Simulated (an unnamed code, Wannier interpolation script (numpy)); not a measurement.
## WC: Hall response under strain

Aim: follow the Hall conductivities of WC as the cell is strained.

Method: PBE, plane waves, spinors with spin–orbit coupling; Wannier interpolation on the unnamed code's states.

## 1. The starting structure

Symmetry: P-6m2, No. 187, hexagonal system. Conventional cell: a = 2.907 Å, b = 2.907 Å, c = 2.837 Å, α = 90.00°, β = 90.00°, γ = 120.00°. Nearest to W lie 6 C at 2.20 Å. C has 6 W at 2.20 Å nearest. Farther neighbours are not listed.

The cell is taken from the Crystallography Open Database. 

## 2. SCF on spinors, the unnamed code

A spin Hall current needs spin–orbit coupling here, so the states are spinors from the start. The run fixes the density and the energy scale for the windows of the Wannier step. A path through the zone is solved too, as a test for the model.

input.yaml

```yaml
crystal:
  lattice:
    - [2.9065, 0.0, 0.0]
    - [-1.45325, 2.5171028361, 0.0]
    - [0.0, 0.0, 2.8366]
  atoms:
    - { symbol: W, position: [0.0, 0.0, 0.0] }
    - { symbol: C, position: [0.6666666667, 0.3333333333, 0.5] }
kpoints:
  mp_grid: { grid: [8, 8, 7] }
  band_path:
    path:
      - [0.0, 0.0, 0.0]
      - [0.5, 0.0, 0.0]
      - [0.3333333333, 0.3333333333, 0.0]
      - [0.0, 0.0, 0.0]
      - [0.0, 0.0, 0.5]
      - [0.5, 0.0, 0.5]
    npoints: 15
scf:
  occupations: { method: fermi_dirac, width: 0.05 }
  n_extra_bands: 18
  max_iter: 120
hamiltonian:
  xc: pbe
magnetization:
  noncollinear: true
  spin_orbit: true
output:
  write_bands: true
  eigenvalues: true
checkpoint:
  write: ck
```

Run with:

```
dft run input.yaml --threads 2 --pin off --max-ram 5120MiB --backend cpu --events-out ev --progress --plain --runs-dir out
```

Numbers of over 12 decimals in the logs are rounded to 6 here.

The log of the run:

```text
scf.n_extra_bands = 18 over 18 filled bands (N_el = 18.0): the run solves 36 bands
Engine: dft, aarch64-unknown-linux-gnu
Pseudopotentials: kind: paw_fr
Pseudopotential: W, paw_fr, valence charge 14, recommended cutoff 420 eV (normal), W.paw#standard-fr
Pseudopotential: C, paw_fr, valence charge 4, recommended cutoff 420 eV (normal), C.paw#standard-fr
Functional definition: PBE
[...]
k-point 0: bands = [... 14 lower, 17.4076, 17.4076, 20.6417, 20.6417, 23.6556, 23.6556, 24.0483, 24.0483, ... 14 higher]
  k-point 1: bands = [... 14 lower, 17.6221, 17.6221, 20.6970, 20.6970, 22.4116, 22.4568, 22.4568, 22.8815, ... 14 higher]
  k-point 2: bands = [... 14 lower, 18.1317, 18.1317, 20.6126, 20.8693, 20.8693, 21.1677, 22.0455, 22.0455, ... 14 higher]
  k-point 39: bands = [... 14 lower, 18.3191, 18.5573, 19.8591, 20.0679, 24.9268, 24.9944, 26.8610, 26.9383, ... 14 higher]
[key lines of the parts left out:]
SCF converged after 7 iterations
Magnetization: |M| = 0.0000 μB,  M = (+0.0000, +0.0000, +0.0000) μB
Free energy (F): -10660.677896 eV
Fermi energy:    20.704637 eV
```

It took 11 s on 2 threads of Arm Neoverse N1, shared host; peak memory 0.36 GiB; 22 s of CPU time.

Numbers from this step:

```yaml
fermi_energy: 20.70 eV
```

The run, held to time reversal, converged; its Fermi energy lies at 20.70 eV on this program's zero.

## 3. The Wannier set

Hall sums need up to millions of k-points, far too many to solve directly. Wannier functions carry the Hamiltonian from a coarse mesh to any point. States in the frozen window are kept exactly on the mesh, and the wide outer window gives the s and p orbitals states to project on.

Trial orbitals: W 6s, W 6p, W 5d, C 2s and C 2p (26 spinor functions). The windows are counted from the Fermi energy of the run before: outer to 48.0 eV above it, frozen to 3.0 eV.

input.yaml, the sections that differ from step 2:

```yaml
kpoints:
  mp_grid: { grid: [8, 8, 7] }
checkpoint:
  read: ck
output:
  wannier:
    kmesh: [5, 5, 5]
    projections:
      - { species: W, l: s, shell: 6 }
      - { species: W, l: p, shell: 6 }
      - { species: W, l: d, shell: 5 }
      - { species: C, l: s, shell: 2 }
      - { species: C, l: p, shell: 2 }
    seedname: w
    disentanglement: { window: [6.0, 68.7], frozen_window: [6.0, 23.7] }
# crystal, scf, hamiltonian, magnetization: as in step 2
```

The log of the run:

```text
W: the file doesn't list 6p, so it is added from the neutral free atom; the dataset's partial waves leave at most 4.2e-4 of an orbital's norm unspanned inside its sphere
[...]
Crystal: 2 atoms, lattice volume = 20.752 Å³
Basis set: ecut = 420 eV, 405 PW (Γ)
Bands: 36, of which v1, the nominal top of the filled ones, is band 18 counted from 1 (17 counted from 0)
[...]
k-point 0: bands = [... 14 lower, 17.4076, 17.4076, 20.6417, 20.6417, 23.6556, 23.6556, 24.0483, 24.0483, ... 14 higher]
  k-point 1: bands = [... 14 lower, 17.6221, 17.6221, 20.6970, 20.6970, 22.4116, 22.4568, 22.4568, 22.8816, ... 14 higher]
  k-point 2: bands = [... 14 lower, 18.1317, 18.1317, 20.6126, 20.8694, 20.8694, 21.1677, 22.0455, 22.0455, ... 14 higher]
  k-point 39: bands = [... 14 lower, 18.3191, 18.5572, 19.8592, 20.0679, 24.9268, 24.9944, 26.8611, 26.9383, ... 14 higher]
[key lines of the parts left out:]
SCF converged after 2 iterations
Magnetization: |M| = 0.0000 μB,  M = (+0.0000, +0.0000, +0.0000) μB
Free energy (F): -10660.677896 eV
Fermi energy:    20.704658 eV
```

It took 29 s on 2 threads; peak memory 0.61 GiB.

The run wrote the overlaps, projections and energies for the next step.

## 4. Interpolation on dense meshes

Now the model is summed over the zone. Several meshes show the convergence; the finer ones use the symmetry of the state to skip equivalent points.

A script picks the subspace from the projections, lowers the spread by a short descent, and takes spin and orbital operators from the orthonormalised projections. Pairs of states closer than 0.02 eV are damped in the spin and orbital sums (the key broadening serves the optics alone). Meshes are rounded to multiples of the Wannier mesh, and the results are averaged over the point group, which imposes its zeros and equalities. The tops of the windows are set anew from the energies on the Wannier mesh. 

berry.in

```
seed = w
model = projections
fermi_energy = 20.70464
temperature = 100
threads = 2
electrons = 10
meshes = 25 25 25  55 55 55  80 80 80
reduce_mesh = true
outer_window = 6.0 67.79
frozen_window = 6.0 23.70
subspace_iterations = 15
spread_steps = 150
start = atomic
broadening = 0.1
plane = -0.5 -0.5 -0.0  1 0 0  0 1 0
plane_points = 61
node_window = 0.2
node_mesh = 14
bands_file = bands.tsv
path = 0 0 0  0.5 0 0  0.33333333 0.33333333 0  0 0 0  0 0 0.5  0.5 0 0.5
check_window = 1.5
```

Run with:

```
python berry.py berry.in
```

The log of the run:

```text
Wannier interpolation of Berry-phase quantities

 bands 66, functions 26, k-points 125 (5 5 5), neighbours 8
 states in the outer window: 50 to 57; frozen: 10 to 14
 subspace: Omega_I = 18.1594 A^2 after 15 iterations; least singular value of the projections 6.42e-02; spread descent 150 steps; share on the trial orbitals 0.9880
 total spread 23.2785 A^2
   n      centre (A)                     spread (A^2)
   1    0.2477   -0.5116   -0.1948     1.0866
   2   -0.2574   -0.4860   -0.2184     1.0989
   3    0.2376   -0.3301    0.5307     1.0678
   4   -0.3608   -0.2951    0.4809     1.0561
   5   -0.6090   -0.3389   -0.3740     1.0646
   6    0.5322   -0.2536   -0.4308     1.0474
[...]
sums are averaged over 24 operations of the point group (12 with time reversal)
 Fermi level of the model for 10 electrons at 100 K: 20.6293 eV (-75 meV from the typed one)

 bands on the path within 1.5 eV of the Fermi level: miss against the run's own, r.m.s. 20.5 meV, largest 127 meV (386 levels)
 model ready after 36 s

 anomalous Hall conductivity at the Fermi level (S/cm)
   mesh            T = 0: yz          zx          xy    |  T: yz          zx          xy       seconds   points summed
   25   25   25          0.0         0.0         0.0  |         0.0         0.0         0.0      17.7     15625
   55   55   55          0.0         0.0         0.0  |         0.0         0.0         0.0      13.6     12000
   80   80   80          0.0         0.0         0.0  |         0.0         0.0         0.0      38.2     33750
 mesh 25 25 25: spin Hall z:xy x:yz y:zx     -76.5     -33.2      28.4; orbital    3382.2    2293.1    2352.8; Nernst   0.000   0.000   0.000
 mesh 55 55 55: spin Hall z:xy x:yz y:zx     -99.0    -155.3      81.3; orbital    3383.9    2301.9    2318.1; Nernst   0.000   0.000   0.000
 mesh 80 80 80: spin Hall z:xy x:yz y:zx    -105.5    -130.3      51.9; orbital    3380.9    2300.7    2325.7; Nernst   0.000   0.000   0.000
 largest part removed by the averaging on the shifted mesh 25 25 25 (noise of model and mesh): ahc 20, shc 66, ohc 26

 at the Fermi level, T = 100 K: states below 9.999, density of states 0.293 /eV a cell
[...]
plasma energies xx yy zz (eV):    3.141    3.141    2.918
[...]
spin Hall conductivity ((hbar/e) S/cm); rows current, columns field
   x         0.0        0.0        0.0
             0.0        0.0     -130.3
             0.0      -51.9        0.0
   y         0.0        0.0      130.3
             0.0        0.0        0.0
            51.9        0.0        0.0
   z         0.0     -105.5        0.0
           105.5        0.0        0.0
             0.0        0.0        0.0
 orbital (atom-centred) Hall conductivity ((hbar/e) S/cm); rows current, columns field
   x         0.0        0.0        0.0
             0.0        0.0     2300.7
             0.0    -2325.7        0.0
   y         0.0        0.0    -2300.7
             0.0        0.0        0.0
          2325.7        0.0        0.0
   z         0.0     3380.9        0.0
         -3380.9        0.0        0.0
             0.0        0.0        0.0
[...]
curvature map on 61 x 61 points: largest |Omega| x y z (A^2)        1.0        0.8        8.6

 touching points of neighbouring bands within 0.2 eV: 7 found (2 s; the search isn't exhaustive)
    k (fractional)              lower band  E-EF (eV)  Chern number
   0.0080   0.0081   0.0205        9      -0.011 line or unresolved
  -0.0016   0.0004  -0.3694       10      -0.181 line or unresolved
  -0.0011   0.0003   0.3704       10      -0.184 line or unresolved
  -0.1299   0.1292  -0.4978       11       0.049 line or unresolved
   0.4406  -0.4504  -0.4994        9       0.021 line or unresolved
  -0.3348  -0.3307  -0.0600        9      -0.072       -1
   0.3346   0.3341  -0.0537        9      -0.005       +1

 done after 113 s
```

The job ended after 1.9 min (2 threads; peak memory 0.38 GiB).

Counting electrons on the dense mesh moves the Fermi energy by -75 meV from the typed one; the mesh and smearing of the self-consistent run and the miss of the model all enter. All sums of the script use the moved value.

The model follows the run's bands within 1.5 eV of the Fermi energy to 21 meV r.m.s. and 127 meV at worst, inside the 50 and 400 meV that were set as limits.

On the meshes from coarse to fine the spin Hall component z:xy at 100 K reads -76, -99 and -106 (hbar/e) S/cm. The last step changes it by about 6 %.

T = 100 K, mesh [80, 80, 80]. Spin Hall conductivity against shift of the Fermi energy, zero at the neutral filling; values in (hbar/e) S/cm:

```
shift of the Fermi energy (eV)   z:xy   x:yz   y:zx
                         -1.50   -301    178   -256
                         -1.35   -261   90.6  -23.8
                         -1.20   -273  -85.4   52.6
                         -1.05   -346   -150   70.8
                         -0.95   -499   -149    117
                         -0.80   -694   -232   88.6
                         -0.65   -688   -342    142
                         -0.50   -687   -342   51.3
                         -0.35   -720   -296   29.6
                         -0.20   -376   -165    138
                         -0.05   -156   -152   94.3
                          0.00   -106   -130   51.9
                          0.05  -54.3   -126   16.9
                          0.20   35.1   -138  -71.2
                          0.35    107  -85.6   -168
                          0.50    195  -86.8   -158
                          0.65    157      1  -38.7
                          0.80   91.2    0.9    3.5
                          0.95   65.9   69.8    100
                          1.05    117   87.3    129
                          1.20    121    121    108
                          1.35    148    169    176
                          1.50    188    218   90.1
```

## 5. The state with spin–orbit coupling, the unnamed code

The cell is changed (axial strain +0.080, counted from the unstrained cell), and the chain is run anew.

The cell differs from the one that the last finished run ended in (a 2.906 → 2.797 Å, b 2.907 → 2.797 Å, c 2.837 → 3.064 Å).

input.yaml, the sections that differ from step 3:

```yaml
crystal:
  lattice:
    - [2.79678093, 0.0, 0.0]
    - [-1.39839046, 2.42208333, 0.0]
    - [0.0, 0.0, 3.063528]
  atoms:
    - { symbol: W, position: [0.0, 0.0, 0.0] }
    - { symbol: C, position: [0.6666666667, 0.3333333333, 0.5] }
kpoints:
  mp_grid: { grid: [9, 9, 7] }
  band_path:
    path:
      - [0.0, 0.0, 0.0]
      - [0.5000000005, 5.0e-10, 0.0]
      - [0.3333333337, 0.3333333334, 0.0]
      - [0.0, 0.0, 0.0]
      - [0.0, 0.0, 0.5]
      - [0.5000000005, 5.0e-10, 0.5]
    npoints: 15
output:
  write_bands: true
  eigenvalues: true
checkpoint:
  write: ck
# scf, hamiltonian, magnetization: as in step 3
```

Run with:

```
dft run input.yaml --threads 2 --pin off --max-ram 5120MiB --backend cpu --events-out ev --progress --plain --runs-dir out
```

The log of the run:

```text
[...]
Crystal: 2 atoms, lattice volume = 20.752 Å³
Basis set: ecut = 420 eV, 395 PW (Γ)
Bands: 36, of which v1, the nominal top of the filled ones, is band 18 counted from 1 (17 counted from 0)
Symmetry: 12 space group operations + 12 with time reversal
[...]
k-points: 48 of 567 (time reversal used)
Projection manifold: j_resolved (fully-relativistic pseudo-atomic orbitals)
[...]
k-point 0: bands = [... 14 lower, 18.2406, 18.2406, 19.5918, 19.5918, 23.5964, 23.5964, 23.9951, 23.9951, ... 14 higher]
  k-point 1: bands = [... 14 lower, 18.4195, 18.4195, 19.8534, 19.8534, 22.6816, 22.6992, 22.6992, 23.1282, ... 14 higher]
  k-point 2: bands = [... 14 lower, 18.8979, 18.8979, 20.7275, 20.7275, 21.1634, 21.4750, 21.4750, 21.6497, ... 14 higher]
  k-point 47: bands = [... 14 lower, 18.1459, 18.3613, 19.6659, 19.7075, 24.5725, 24.6385, 26.7452, 26.7606, ... 14 higher]
[key lines of the parts left out:]
SCF converged after 8 iterations
Magnetization: |M| = 0.0000 μB,  M = (+0.0000, +0.0000, +0.0000) μB
Free energy (F): -10660.259634 eV
Fermi energy:    20.722534 eV
```

Run time: 13 s. Hardware: 2 threads; peak memory 0.38 GiB.

This step gave:

* Fermi energy: 20.72 eV

The run, held to time reversal, converged; its Fermi energy lies at 20.72 eV on this program's zero.

## 6. Overlaps and projections

The Wannier step is made anew for this run.

Trial orbitals: W 6s, W 6p, W 5d, C 2s and C 2p (26 spinor functions). The windows are counted from the Fermi energy of the run before: outer to 48.0 eV above it, frozen to 3.0 eV.

input.yaml, the sections that differ from step 5:

```yaml
kpoints:
  mp_grid: { grid: [9, 9, 7] }
checkpoint:
  read: ck
output:
  wannier:
    kmesh: [6, 6, 5]
    projections:
      - { species: W, l: s, shell: 6 }
      - { species: W, l: p, shell: 6 }
      - { species: W, l: d, shell: 5 }
      - { species: C, l: s, shell: 2 }
      - { species: C, l: p, shell: 2 }
    seedname: w
    disentanglement: { window: [6.04, 68.72], frozen_window: [6.04, 23.72] }
# crystal, scf, hamiltonian, magnetization: as in step 5
```

The log of the run:

```text
[...]
Crystal: 2 atoms, lattice volume = 20.752 Å³
Basis set: ecut = 420 eV, 395 PW (Γ)
Bands: 36, of which v1, the nominal top of the filled ones, is band 18 counted from 1 (17 counted from 0)
Symmetry: 12 space group operations + 12 with time reversal
[...]
k-points: 48 of 567 (time reversal used)
Projection manifold: j_resolved (fully-relativistic pseudo-atomic orbitals)
[...]
k-point 0: bands = [... 14 lower, 18.2407, 18.2407, 19.5918, 19.5918, 23.5964, 23.5964, 23.9952, 23.9952, ... 14 higher]
  k-point 1: bands = [... 14 lower, 18.4195, 18.4195, 19.8534, 19.8534, 22.6816, 22.6992, 22.6992, 23.1283, ... 14 higher]
  k-point 2: bands = [... 14 lower, 18.8979, 18.8979, 20.7275, 20.7275, 21.1634, 21.4751, 21.4751, 21.6497, ... 14 higher]
  k-point 47: bands = [... 14 lower, 18.1458, 18.3613, 19.6659, 19.7075, 24.5725, 24.6386, 26.7452, 26.7606, ... 14 higher]
[key lines of the parts left out:]
SCF converged after 2 iterations
Magnetization: |M| = 0.0000 μB,  M = (+0.0000, +0.0000, +0.0000) μB
Free energy (F): -10660.259634 eV
Fermi energy:    20.722528 eV
```

Wall time 40 s (2 threads); peak memory 0.75 GiB.

The run wrote the overlaps, projections and energies for the next step.

## 7. Interpolation on dense meshes

The script again builds its own model from the overlaps and sums it.

berry.in

```
seed = w
model = projections
fermi_energy = 20.72253
temperature = 100
threads = 2
electrons = 10
meshes = 24 24 20  54 54 45  84 84 70
reduce_mesh = true
outer_window = 6.04 68.42
frozen_window = 6.04 23.72
subspace_iterations = 15
spread_steps = 150
start = atomic
l_leaves_out = 2  # p shells of the metals
broadening = 0.05
plane = -0.0 -0.5 -0.5  0 1 0  0 0 1
plane_points = 61
node_window = 0.2
node_mesh = 14
bands_file = bands.tsv
path = 0 0 0  0.5 5e-10 0  0.33333333 0.33333333 0  0 0 0  0 0 0.5  0.5 5e-10 0.5
check_window = 1.5
```

Run with:

```
python berry.py berry.in
```

The log of the run:

```text
Wannier interpolation of Berry-phase quantities

 bands 68, functions 26, k-points 180 (6 6 5), neighbours 8
 states in the outer window: 52 to 59; frozen: 10 to 14
 subspace: Omega_I = 18.4803 A^2 after 15 iterations; least singular value of the projections 5.62e-02; spread descent 150 steps; share on the trial orbitals 0.9878
 total spread 23.7764 A^2
   n      centre (A)                     spread (A^2)
   1    0.1578   -0.4472   -0.0912     1.0994
   2    0.1582   -0.4474   -0.0912     1.0995
   3    0.0840   -0.3182    0.6042     1.0846
   4    0.0816   -0.3186    0.6056     1.0844
   5   -0.5452   -0.3868   -0.2959     1.1113
   6   -0.5448   -0.3869   -0.2956     1.1108
[...]
sums are averaged over 24 operations of the point group (12 with time reversal)
 Fermi level of the model for 10 electrons at 100 K: 20.6074 eV (-115 meV from the typed one)

 bands on the path within 1.5 eV of the Fermi level: miss against the run's own, r.m.s. 11.2 meV, largest 42 meV (478 levels)
 model ready after 48 s

 anomalous Hall conductivity at the Fermi level (S/cm)
   mesh            T = 0: yz          zx          xy    |  T: yz          zx          xy       seconds   points summed
   24   24   20          0.0         0.0         0.0  |         0.0         0.0         0.0      14.6     11520
   54   54   45          0.0         0.0         0.0  |         0.0         0.0         0.0      12.9     10800
   84   84   70          0.0         0.0         0.0  |         0.0         0.0         0.0      41.1     34560
 mesh 24 24 20: spin Hall z:xy x:yz y:zx     -33.5    -409.8    -279.7; orbital    2464.2    2445.9    2400.1; Nernst   0.000   0.000   0.000
 mesh 54 54 45: spin Hall z:xy x:yz y:zx     -62.2    -245.7    -126.3; orbital    2471.3    2361.0    2398.8; Nernst   0.000   0.000   0.000
 mesh 84 84 70: spin Hall z:xy x:yz y:zx     -68.0    -241.9    -282.9; orbital    2458.8    2394.1    2392.4; Nernst   0.000   0.000   0.000
 largest part removed by the averaging on the shifted mesh 24 24 20 (noise of model and mesh): ahc 9, shc 22, ohc 28

 at the Fermi level, T = 100 K: states below 9.999, density of states 0.231 /eV a cell
[...]
plasma energies xx yy zz (eV):    1.878    1.878    3.840
[...]
spin Hall conductivity ((hbar/e) S/cm); rows current, columns field
   x         0.0        0.0        0.0
             0.0        0.0     -241.9
             0.0      282.9        0.0
   y         0.0        0.0      241.9
             0.0        0.0        0.0
          -282.9        0.0        0.0
   z         0.0      -68.0        0.0
            68.0        0.0        0.0
             0.0        0.0        0.0
 orbital (atom-centred) Hall conductivity ((hbar/e) S/cm); rows current, columns field
   x         0.0        0.0        0.0
             0.0        0.0     2394.1
             0.0    -2392.4        0.0
   y         0.0        0.0    -2394.1
             0.0        0.0        0.0
          2392.4        0.0        0.0
   z         0.0     2458.8        0.0
         -2458.8        0.0        0.0
             0.0        0.0        0.0
[...]
curvature map on 61 x 61 points: largest |Omega| x y z (A^2)       29.9        4.2        8.7

 touching points of neighbouring bands within 0.2 eV: 5 found (2 s; the search isn't exhaustive)
    k (fractional)              lower band  E-EF (eV)  Chern number
   0.0000   0.0000  -0.4000       10      -0.041 line or unresolved
  -0.4116   0.0420  -0.0003        9      -0.061 line or unresolved
   0.0000   0.0000   0.4000       10      -0.041 line or unresolved
   0.5000   0.0000  -0.5000        9      -0.026 line or unresolved
  -0.5000   0.5000  -0.5000        9      -0.025 line or unresolved

 done after 126 s
```

The job ended after 2.1 min (2 threads; peak memory 0.55 GiB).

Counting electrons on the dense mesh moves the Fermi energy by -115 meV from the typed one; the mesh and smearing of the self-consistent run and the miss of the model all enter. All sums of the script use the moved value.

The model follows the run's bands within 1.5 eV of the Fermi energy to 11 meV r.m.s. and 42 meV at worst, inside the 50 and 400 meV that were set as limits.

On the meshes from coarse to fine the spin Hall component z:xy at 100 K reads -34, -62 and -68 (hbar/e) S/cm. The last step changes it by about 9 %.

(Part 1 of 2 ends here.)

[Logs and program files are shortened in this print: banners, set-up blocks, solver, clock and traceback lines can be left out without a mark of their own.]

[Logs are printed without paths, hosts, clocks, repeated set-up lines and the standing remarks that a program may print on its own settings, such as how far it seeks lower states.]

[Hosts, paths, dates, database ids (printed as entryN), source tags and the programs' standing remarks are cut or masked in the printed files.]

[Where a cell is said to come from a database of computed structures, the database is the Materials Project.]

[Lattice constants of own cells that a recipe calls measured were typed without a cited source.]
